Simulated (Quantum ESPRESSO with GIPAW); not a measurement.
# Solid-state NMR of AlPO4 by GIPAW

Wanted: NMR shieldings for each site of AlPO4.

Calculated with Quantum ESPRESSO with GIPAW 8.0dev (patched build); DFT, PBEsol, plane-wave PAW (pslibrary 1.0.0 recipes), scalar-relativistic, GIPAW; a patched development version of the program.

## 1. Starting point

Symmetry: P6_3mc, No. 186, hexagonal system. The conventional cell has a = 5.098 Å, b = 5.098 Å, c = 8.344 Å, α = 90.00°, β = 90.00°, γ = 120.00°. Nearest to P lie 4 O at 1.48 Å. Nearest to Al lie 4 O at 1.64 Å. Nearest to O lie 1 P at 1.48 Å and 1 Al at 1.64 Å. Nearest to O lie 1 P at 1.48 Å and 1 Al at 1.64 Å. Farther neighbours and most contacts between anions are not listed.

The cell is an entry of the Crystallography Open Database; it need not be the form that is stable at ambient conditions.

This structure had its atoms relaxed beforehand (DFT, PBEsol, plane-wave PAW (pslibrary 1.0.0 recipes), Quantum ESPRESSO with GIPAW), starting from the database entry, since shieldings follow bond lengths closely.

## 2. Ground state

GIPAW is a response on top of the ground state, so the wavefunctions come first. Their errors pass straight into the induced current, hence the tight threshold. No empty states are asked for: the response is solved without them. The mesh has a spacing of 0.36 Å⁻¹ at most. The PAW files were made with ld1.x from the pslibrary 1.0.0 recipes, with GIPAW reconstruction switched on.

scf.in reads:

```
&control
  calculation = 'scf'
  prefix = 'x'
  outdir = './tmp/'
  pseudo_dir = './'
/
&system
  ibrav = 0
  nat = 12
  ntyp = 3
  ecutwfc = 55
  ecutrho = 330
  nbnd = 32
/
&electrons
  conv_thr = 1.0d-10
  mixing_beta = 0.7
  electron_maxstep = 100
/
ATOMIC_SPECIES
  P 30.974 P.pbesol-n-kjpaw_psl.1.0.0-gipaw.UPF
  Al 26.982 Al.pbesol-n-kjpaw_psl.1.0.0-gipaw.UPF
  O 15.999 O.pbesol-n-kjpaw_psl.1.0.0-gipaw.UPF
CELL_PARAMETERS angstrom
  5.09760000 0.00000000 0.00000000
  -2.54880000 4.41465110 0.00000000
  0.00000000 0.00000000 8.34410000
ATOMIC_POSITIONS crystal
  P 0.66666667 0.33333333 0.93683774
  P 0.33333333 0.66666667 0.43683774
  Al 0.66666667 0.33333333 0.56232115
  Al 0.33333333 0.66666667 0.06232115
  O 0.49151794 0.98303588 0.49615504
  O 0.98303588 0.49151794 0.99615504
  O 0.49151794 0.50848206 0.49615504
  O 0.50848206 0.01696412 0.99615504
  O 0.01696412 0.50848206 0.49615504
  O 0.50848206 0.49151794 0.99615504
  O 0.66666667 0.33333333 0.75917598
  O 0.33333333 0.66666667 0.25917598
K_POINTS automatic
  4 4 3 0 0 0
```

Run with:

```console
$ mpirun -np 4 pw.x -nk 4 -in scf.in > scf.out
```

What it wrote:

```text
using ibrav=0 with symmetry is DISCOURAGED, use correct ibrav instead

     bravais-lattice index     =            0
     lattice parameter (alat)  =       9.6331  a.u.
     unit-cell volume          =    1267.1798 (a.u.)^3
     number of atoms/cell      =           12
     number of atomic types    =            3
     number of electrons       =        64.00
     number of Kohn-Sham states=           32
     kinetic-energy cutoff     =      55.0000  Ry
     charge density cutoff     =     330.0000  Ry
     scf convergence threshold =      1.0E-10
     mixing beta               =       0.7000
     number of iterations used =            8  plain     mixing
     Exchange-correlation= SLA-PW-PSX-PSC
                           (   1   4  10   8   0   0   0)
[...]
P                 5.00    30.97400     P ( 1.00)
     Al                3.00    26.98200     Al( 1.00)
     O                 6.00    15.99900     O ( 1.00)

     12 Sym. Ops. (no inversion) found ( 6 have fractional translation)
[...]
number of k points=     8
[...]
Dense  grid:   128389 G-vectors     FFT dimensions: (  60,  60,  96)

     Smooth grid:    69783 G-vectors     FFT dimensions: (  45,  45,  80)

     Check: negative core charge=   -0.000003

     Initial potential from superposition of free atoms

     starting charge      63.9953, renormalised to      64.0000
     Starting wfcs are   48 randomized atomic wfcs

     Self-consistent Calculation

     iteration #  1     ecut=    55.00 Ry     beta= 0.70
     Davidson diagonalization with overlap
     ethr =  1.00E-02,  avg # of iterations =  2.0

     total energy              =    -513.23449688 Ry
     estimated scf accuracy    <       4.12124527 Ry

     iteration #  2     ecut=    55.00 Ry     beta= 0.70
     Davidson diagonalization with overlap
     ethr =  6.44E-03,  avg # of iterations =  5.6

     total energy              =    -515.72104803 Ry
     estimated scf accuracy    <       1.32999911 Ry

     iteration #  3     ecut=    55.00 Ry     beta= 0.70
     Davidson diagonalization with overlap
     ethr =  2.08E-03,  avg # of iterations =  3.6

     total energy              =    -515.78668154 Ry
     estimated scf accuracy    <       0.42087300 Ry

[...]
total energy              =    -516.08433729 Ry
[...]
iteration # 34     ecut=    55.00 Ry     beta= 0.70
     Davidson diagonalization with overlap
     ethr =  2.60E-12,  avg # of iterations =  6.2

     total energy              =    -516.08433730 Ry
     estimated scf accuracy    <          4.4E-10 Ry

     iteration # 35     ecut=    55.00 Ry     beta= 0.70
     Davidson diagonalization with overlap
     ethr =  6.87E-13,  avg # of iterations =  2.0

     End of self-consistent calculation
     [one-electron energies left out]

!    total energy              =    -516.08433730 Ry
     total all-electron energy =     -3536.739554 Ry
     estimated scf accuracy    <          2.3E-11 Ry

     The total energy is the sum of the following terms:
     one-electron contribution =    -237.82553245 Ry
     hartree contribution      =     150.15051120 Ry
     xc contribution           =     -75.24268022 Ry
     ewald contribution        =    -130.64320741 Ry
     one-center paw contrib.   =    -222.52342841 Ry

     convergence has been achieved in  35 iterations
[...]
JOB DONE.
```

Run time: 93 s. Hardware: 4 MPI ranks of Arm Neoverse V2, shared host; peak memory 1.1 GiB; 6.2 min of CPU time.

It converged in 35 cycles to an estimated accuracy of 2e-11 Ry, on 8 irreducible k-points.

## 3. Shieldings

The job finds the current that a weak uniform field induces (applied as a long wave, q_gipaw) and the field that this current makes at each nucleus. On atoms with p or d valence electrons much of the paramagnetic part arises close to the nucleus, where the PAW partial waves rebuild the true states. pawproj makes the reconstruction use the PAW data sets' own projectors.

nmr.in reads:

```
&inputgipaw
  job = 'nmr'
  prefix = 'x'
  tmp_dir = './tmp/'
  restart_mode = 'from_scratch'
  verbosity = 'low'
  q_gipaw = 0.01
  spline_ps = .true.
  conv_threshold = 1.0d-11
  use_nmr_macroscopic_shape = .false.
  pawproj(1) = .true.
  pawproj(2) = .true.
  pawproj(3) = .true.
/
```

Run with:

```console
$ mpirun -np 4 gipaw.x -in nmr.in > nmr.out
```

What it wrote:

```text
[banner, memory and clock lines left out]
[a note of our patched build left out]

     Parallelizing q-star over 1 images

     IMPORTANT: XC functional enforced from input :
     Exchange-correlation= PBESOL
                           (   1   4  10   8   0   0   0)
     Any further DFT definition will be discarded
     Please, verify this is what you really want

     Check: negative core charge=   -0.000003
[...]
WARNING: some symmetry operations do not permute x, y and z, so the susceptibility and the shape term are
     wrong: all shieldings move alike (in wurtzite BN nosym gave 13 and 6 ppm more at 3 and 6 points an axis).
     Run pw.x with nosym, and raise the mesh until the susceptibility stays

     alpha_pv=     41.9386 eV

     spline_ps is .false., expect some extrapolation errors

     q-space interpolation up to    66.00 Rydberg

     GIPAW job: nmr
     NMR macroscopic correction: no
[...]
Computing the magnetic susceptibility     isolve=0    ethr=  0.1000E-10
     Starting from scratch
     k-point #    1 of     8      pool #  1    cpu time:       1.4
[...]
End of magnetic susceptibility calculation

     f-sum rule (1st term):
           -60.4160         -0.0000          0.0000
            -0.0000        -60.4160         -0.0000
             0.0000         -0.0000        -60.4135

     f-sum rule (2nd term):
            -1.4837          0.0000          0.0000
            -0.0000         -1.4837          0.0000
            -0.0000          0.0000         -1.4826

     f-sum rule (should be   -61.8930):
           -61.8997         -0.0000          0.0000
            -0.0000        -61.8997         -0.0000
            -0.0000         -0.0000        -61.8962

[... susceptibilities left out ...]
     Contributions to the NMR chemical shifts: -------------------------------

     Macroscopic shape contribution in ppm:                    0.00
             0.0000          0.0000          0.0000
             0.0000          0.0000          0.0000
             0.0000          0.0000          0.0000

     Core contribution in ppm:

     Atom  1  P   pos: (  0.500000  0.288675  1.533480)  core sigma:         907.87
     Atom  2  P   pos: ( -0.000000  0.577350  0.715046)  core sigma:         907.87
     Atom  3  Al  pos: (  0.500000  0.288675  0.920446)  core sigma:         765.91
     Atom  4  Al  pos: ( -0.000000  0.577350  0.102012)  core sigma:         765.91
     Atom  5  O   pos: (  0.000000  0.851334  0.812140)  core sigma:         270.50
     Atom  6  O   pos: (  0.737277  0.425667  1.630575)  core sigma:         270.50
     Atom  7  O   pos: (  0.237277  0.440358  0.812140)  core sigma:         270.50
     Atom  8  O   pos: (  0.500000  0.014691  1.630575)  core sigma:         270.50
     Atom  9  O   pos: ( -0.237277  0.440358  0.812140)  core sigma:         270.50
     Atom 10  O   pos: (  0.262723  0.425667  1.630575)  core sigma:         270.50
     Atom 11  O   pos: (  0.500000  0.288675  1.242671)  core sigma:         270.50
     Atom 12  O   pos: ( -0.000000  0.577350  0.424237)  core sigma:         270.50

     Bare contribution in ppm:

     Atom  1  P   pos: (  0.500000  0.288675  1.533480)  bare sigma:         -37.26
[...]
Atom  2  P   pos: ( -0.000000  0.577350  0.715046)  bare sigma:         -37.26
[...]
Atom  3  Al  pos: (  0.500000  0.288675  0.920446)  bare sigma:         -16.86
[...]
Atom  4  Al  pos: ( -0.000000  0.577350  0.102012)  bare sigma:         -16.86
[...]
Atom  5  O   pos: (  0.000000  0.851334  0.812140)  bare sigma:          59.91
[...]
Atom  6  O   pos: (  0.737277  0.425667  1.630575)  bare sigma:          59.91
[...]
Atom  7  O   pos: (  0.237277  0.440358  0.812140)  bare sigma:          59.91
[...]
Atom  8  O   pos: (  0.500000  0.014691  1.630575)  bare sigma:          59.91
[...]
Atom  9  O   pos: ( -0.237277  0.440358  0.812140)  bare sigma:          59.91
[...]
Atom 10  O   pos: (  0.262723  0.425667  1.630575)  bare sigma:          59.91
[...]
Atom 11  O   pos: (  0.500000  0.288675  1.242671)  bare sigma:          59.69
[...]
Atom 12  O   pos: ( -0.000000  0.577350  0.424237)  bare sigma:          59.69
[...]
Diamagnetic contribution in ppm:

     Atom  1  P   pos: (  0.500000  0.288675  1.533480)  dia sigma:          -1.80
[...]
Atom  2  P   pos: ( -0.000000  0.577350  0.715046)  dia sigma:          -1.80
[...]
Atom  3  Al  pos: (  0.500000  0.288675  0.920446)  dia sigma:           2.94
[...]
Atom  4  Al  pos: ( -0.000000  0.577350  0.102012)  dia sigma:           2.94
[...]
Atom  5  O   pos: (  0.000000  0.851334  0.812140)  dia sigma:          18.92
[...]
Atom  6  O   pos: (  0.737277  0.425667  1.630575)  dia sigma:          18.92
[...]
Atom  7  O   pos: (  0.237277  0.440358  0.812140)  dia sigma:          18.92
[...]
Paramagnetic contribution in ppm:

     Atom  1  P   pos: (  0.500000  0.288675  1.533480)  para sigma:        -547.67
[...]
Atom  2  P   pos: ( -0.000000  0.577350  0.715046)  para sigma:        -547.67
[...]
Atom  3  Al  pos: (  0.500000  0.288675  0.920446)  para sigma:        -242.70
[...]
Atom  4  Al  pos: ( -0.000000  0.577350  0.102012)  para sigma:        -242.70
[...]
Atom  5  O   pos: (  0.000000  0.851334  0.812140)  para sigma:          57.88
[...]
Atom  6  O   pos: (  0.737277  0.425667  1.630575)  para sigma:          57.88
[...]
Atom  7  O   pos: (  0.237277  0.440358  0.812140)  para sigma:          57.88
[...]
Atom  8  O   pos: (  0.500000  0.014691  1.630575)  para sigma:          57.88
[...]
Atom  9  O   pos: ( -0.237277  0.440358  0.812140)  para sigma:          57.88
[...]
Atom 10  O   pos: (  0.262723  0.425667  1.630575)  para sigma:          57.88
[...]
Atom 11  O   pos: (  0.500000  0.288675  1.242671)  para sigma:          57.45
[...]
Atom 12  O   pos: ( -0.000000  0.577350  0.424237)  para sigma:          57.45
[...]
Paramagnetic US occ-occ contribution in ppm:

     Atom  1  P   pos: (  0.500000  0.288675  1.533480)  para_oo sigma:          -5.54
[...]
Atom  2  P   pos: ( -0.000000  0.577350  0.715046)  para_oo sigma:          -5.54
[...]
Atom  3  Al  pos: (  0.500000  0.288675  0.920446)  para_oo sigma:          -3.01
[...]
Atom  4  Al  pos: ( -0.000000  0.577350  0.102012)  para_oo sigma:          -3.01
[...]
Atom  5  O   pos: (  0.000000  0.851334  0.812140)  para_oo sigma:          -3.43
[...]
Atom  6  O   pos: (  0.737277  0.425667  1.630575)  para_oo sigma:          -3.43
[...]
Atom  7  O   pos: (  0.237277  0.440358  0.812140)  para_oo sigma:          -3.43
[...]
Atom  8  O   pos: (  0.500000  0.014691  1.630575)  para_oo sigma:          -3.43
[...]
Atom  9  O   pos: ( -0.237277  0.440358  0.812140)  para_oo sigma:          -3.43
[...]
Atom 10  O   pos: (  0.262723  0.425667  1.630575)  para_oo sigma:          -3.43
[...]
Atom 11  O   pos: (  0.500000  0.288675  1.242671)  para_oo sigma:          -3.42
[...]
Atom 12  O   pos: ( -0.000000  0.577350  0.424237)  para_oo sigma:          -3.42
[...]
Paramagnetic US L_R Q_R contribution in ppm:

     Atom  1  P   pos: (  0.500000  0.288675  1.533480)  para_lq sigma:          25.39
[...]
Atom  2  P   pos: ( -0.000000  0.577350  0.715046)  para_lq sigma:          25.39
[...]
Atom  3  Al  pos: (  0.500000  0.288675  0.920446)  para_lq sigma:           0.15
[...]
Atom  4  Al  pos: ( -0.000000  0.577350  0.102012)  para_lq sigma:           0.15
[...]
Atom  5  O   pos: (  0.000000  0.851334  0.812140)  para_lq sigma:        -199.32
[...]
Atom  6  O   pos: (  0.737277  0.425667  1.630575)  para_lq sigma:        -199.32
[...]
Atom  7  O   pos: (  0.237277  0.440358  0.812140)  para_lq sigma:        -199.32
[...]
Atom  8  O   pos: (  0.500000  0.014691  1.630575)  para_lq sigma:        -199.32
[...]
Atom  9  O   pos: ( -0.237277  0.440358  0.812140)  para_lq sigma:        -199.32
[...]
Atom 10  O   pos: (  0.262723  0.425667  1.630575)  para_lq sigma:        -199.32
[...]
Atom 11  O   pos: (  0.500000  0.288675  1.242671)  para_lq sigma:        -199.38
[...]
Atom 12  O   pos: ( -0.000000  0.577350  0.424237)  para_lq sigma:        -199.38
[...]
Total NMR chemical shifts in ppm: ---------------------------------------
     (adopting the Simpson convention for anisotropy and asymmetry)-----------

     Atom  1  P   pos: (  0.500000  0.288675  1.533480)  Total sigma:         341.01
           340.8453          0.0000          0.0000
             0.0000        340.8453         -0.0000
             0.0000         -0.0000        341.3264

     P       1    anisotropy:      0.48    eta:    0.0000
[...]
Atom  2  P   pos: ( -0.000000  0.577350  0.715046)  Total sigma:         341.01
[... its tensor is left out ...]
     Atom  3  Al  pos: (  0.500000  0.288675  0.920446)  Total sigma:         506.42
           506.0821          0.0000         -0.0000
             0.0000        506.0821          0.0000
            -0.0000          0.0000        507.1089

     Al      3    anisotropy:      1.03    eta:    0.0000
[...]
Atom  4  Al  pos: ( -0.000000  0.577350  0.102012)  Total sigma:         506.42
[... its tensor is left out ...]
     Atom  5  O   pos: (  0.000000  0.851334  0.812140)  Total sigma:         204.47
           171.7650         -0.0000          0.0000
            -0.0000        260.0978         31.6707
             0.0000         30.6519        181.5484

     O       5    anisotropy:     99.73    eta:    0.0162
[...]
Atom  6  O   pos: (  0.737277  0.425667  1.630575)  Total sigma:         204.47
[... its tensor is left out ...]
     Atom  7  O   pos: (  0.237277  0.440358  0.812140)  Total sigma:         204.47
[... its tensor is left out ...]
     Atom  8  O   pos: (  0.500000  0.014691  1.630575)  Total sigma:         204.47
[... its tensor is left out ...]
     Atom  9  O   pos: ( -0.237277  0.440358  0.812140)  Total sigma:         204.47
[... its tensor is left out ...]
     Atom 10  O   pos: (  0.262723  0.425667  1.630575)  Total sigma:         204.47
[... its tensor is left out ...]
     Atom 11  O   pos: (  0.500000  0.288675  1.242671)  Total sigma:         203.75
           172.0204          0.0000         -0.0000
             0.0000        172.0204          0.0000
            -0.0000          0.0000        267.2121

     O      11    anisotropy:     95.19    eta:    0.0000
[...]
Atom 12  O   pos: ( -0.000000  0.577350  0.424237)  Total sigma:         203.75
[... its tensor is left out ...]
```

Run time: 6.6 min. Hardware: 4 MPI ranks; peak memory 0.6 GiB.

The f-sum rule is met to 0.0067 of 61.9 (0.01 %). Converged shieldings require that this miss be small, but a small miss does not prove them. gipaw.x warns that with these symmetry operations the susceptibility and the shape term are unreliable; the other terms are not touched.

From the symmetric part of each tensor, with principal values σ11 ≤ σ22 ≤ σ33: σ_iso is their mean, the span is σ33 − σ11 and the skew 3(σ_iso − σ22)/span. (gipaw.x prints an anisotropy in another convention.)

```csv
site,atom no.,atoms in cell,σ_iso (ppm),span (ppm),skew
P,1,2,341.0,0.5,1.00
Al,3,2,506.4,1.0,1.00
O(1),5,6,204.5,100.3,0.98
O(2),11,2,203.8,95.2,1.00
```

The macroscopic shape term is switched off. For a spherical sample the valence susceptibility of this run would add about 5 ppm to every site, a rough estimate, since the susceptibility converges slowly and lacks part of the PAW terms, above all in hexagonal and trigonal cells. Differences within the crystal don't depend on it, but shieldings of different compounds can't be compared to better than a few ppm without it.

An axis of order three or more runs through P, Al and O(2), so two principal values coincide and the skew is ±1. In this run the largest span is that of O(1) (site symmetry m), with principal values 170.7, 171.8 and 271.0 ppm.

27Al and 17O also have a quadrupolar coupling here. It is not given: on PAW files the efg job of this gipaw.x leaves out the augmentation charge of neighbouring atoms and can miss by tens of per cent.

## 4. Sites, surroundings and shifts

Covalently bonded atoms count as neighbours within 1.18 times the sum of their radii. Otherwise a cation's neighbours lie within 1.2 times its shortest bond (1.3 for large cations, each anion's radius taken off where they differ), and an anion's are the cations that count it.

```csv
site,atom no.,atoms in cell,surroundings,bonds (Å),σ_iso (ppm)
P,1,2,"PO4, Q4(4Al)",1.482,341.0
Al,3,2,AlO4,1.642,506.4
O(1),5,6,"bridging Al-O-P, 180°",1.48 to 1.64,204.5
O(2),11,2,"bridging Al-O-P, 180°",1.48 to 1.64,203.8
```

The 2 O sites spread over 0.7 ppm in shielding, from O(2) (least shielded) to O(1).

## 5. Outcome

```
31P shielding without shape term  : 341.0 ppm
27Al shielding without shape term : 506.4 ppm
17O shielding without shape term  : 203.8, 204.5 ppm
```

In words: 31P has one site (PO4, Q4(4Al)), with isotropic shielding 341.0 ppm (shape term left out). A shift needs a reference, δ = σ_ref − σ, fixed on measured compounds; with this compound left out, the line does not reach these shieldings, so none is given. No sound run at another cutoff or mesh is at hand, so convergence rests on the f-sum rule and on experience with these files. This build of gipaw.x prints that it is not audited and that its numbers are no references by themselves. It also reports spline_ps as false although the input sets it; why was not traced. pw.x warned of eigenvalues not converged in some cycles of 2 ground-state runs, which then met the threshold.

[Banner, clock, file and message-heading lines were taken out of the pw.x and gipaw.x logs.]

[Logs are printed without paths, hosts, clocks, repeated set-up lines and the standing remarks that a program may print on its own settings, such as how far it seeks lower states.]

[Hosts, paths, dates, database ids (printed as entryN), source tags and the programs' standing remarks are cut or masked in the printed files.]

[Where no reference line passes its bar on scatter, no shift is given, so a measured shift of this compound may stand uncompared.]
